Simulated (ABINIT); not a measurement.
Planning a run of ABINIT 10.8.3 on CsSnBr3 (Pm-3m). The input:

```
acell 3*1.0 Angstrom
rprim 
  5.784800000000 0.000000000000 0.000000000000
  0.000000000000 5.784800000000 0.000000000000
  0.000000000000 0.000000000000 5.784800000000
ntypat 3
znucl 55 50 35
natom 5
typat 1 2 3 3 3
xred 
  0.000000000000 0.000000000000 0.000000000000
  0.500000000000 0.500000000000 0.500000000000
  0.500000000000 0.000000000000 0.500000000000
  0.500000000000 0.500000000000 0.000000000000
  0.000000000000 0.500000000000 0.500000000000
pp_dirpath "pseudos"
pseudos "Cs.upf, Sn.upf, Br.upf"
ecut 38
ngkpt 2 2 2
nshiftk 1
shiftk 0 0 0
kptopt 1
chksymbreak 0
istwfk *1
occopt 1
irdwfk 1
optdriver 3
nband 187
ecuteps 4
inclvkb 2
awtr 1
symchi 1
gwcalctyp 28
mbpt_sciss 1.647 eV
nqptdm 1
qptdm 
  0 0 0
indata_prefix "in"
outdata_prefix "out"
tmpdata_prefix "tmp"
```

```sh
OMP_NUM_THREADS=1 mpirun -n 4 abinit run.abi > log
```

Question: Estimate wall time and host memory on 4 MPI ranks of Arm Neoverse V1, shared host.

It took 90 s; on shared hardware allow 45 s to 3 min. Peak host memory was 3.0 GiB.

[Paths, hosts, dates, memory and timing lines, banners, echoed tables and standing remarks are left out of the program output.]

[Logs are printed without paths, hosts, clocks, repeated set-up lines and the standing remarks that a program may print on its own settings, such as how far it seeks lower states.]

[Runs of the session that timed out or met a known fault of the program may be left out.]

[Hosts, paths, dates, database ids (printed as entryN), source tags and the programs' standing remarks are cut or masked in the printed files.]

[G0W0 gaps are taken among the corrected bands and points alone; a level outside them can change the order at an edge.]

[Where the unnamed code stands beside ABINIT at settings called matched, ABINIT's density can come from a denser mesh and the files from another edition; pairs whose starting gaps differed by over 0.03 eV were left out, so agreement reads better than it is.]
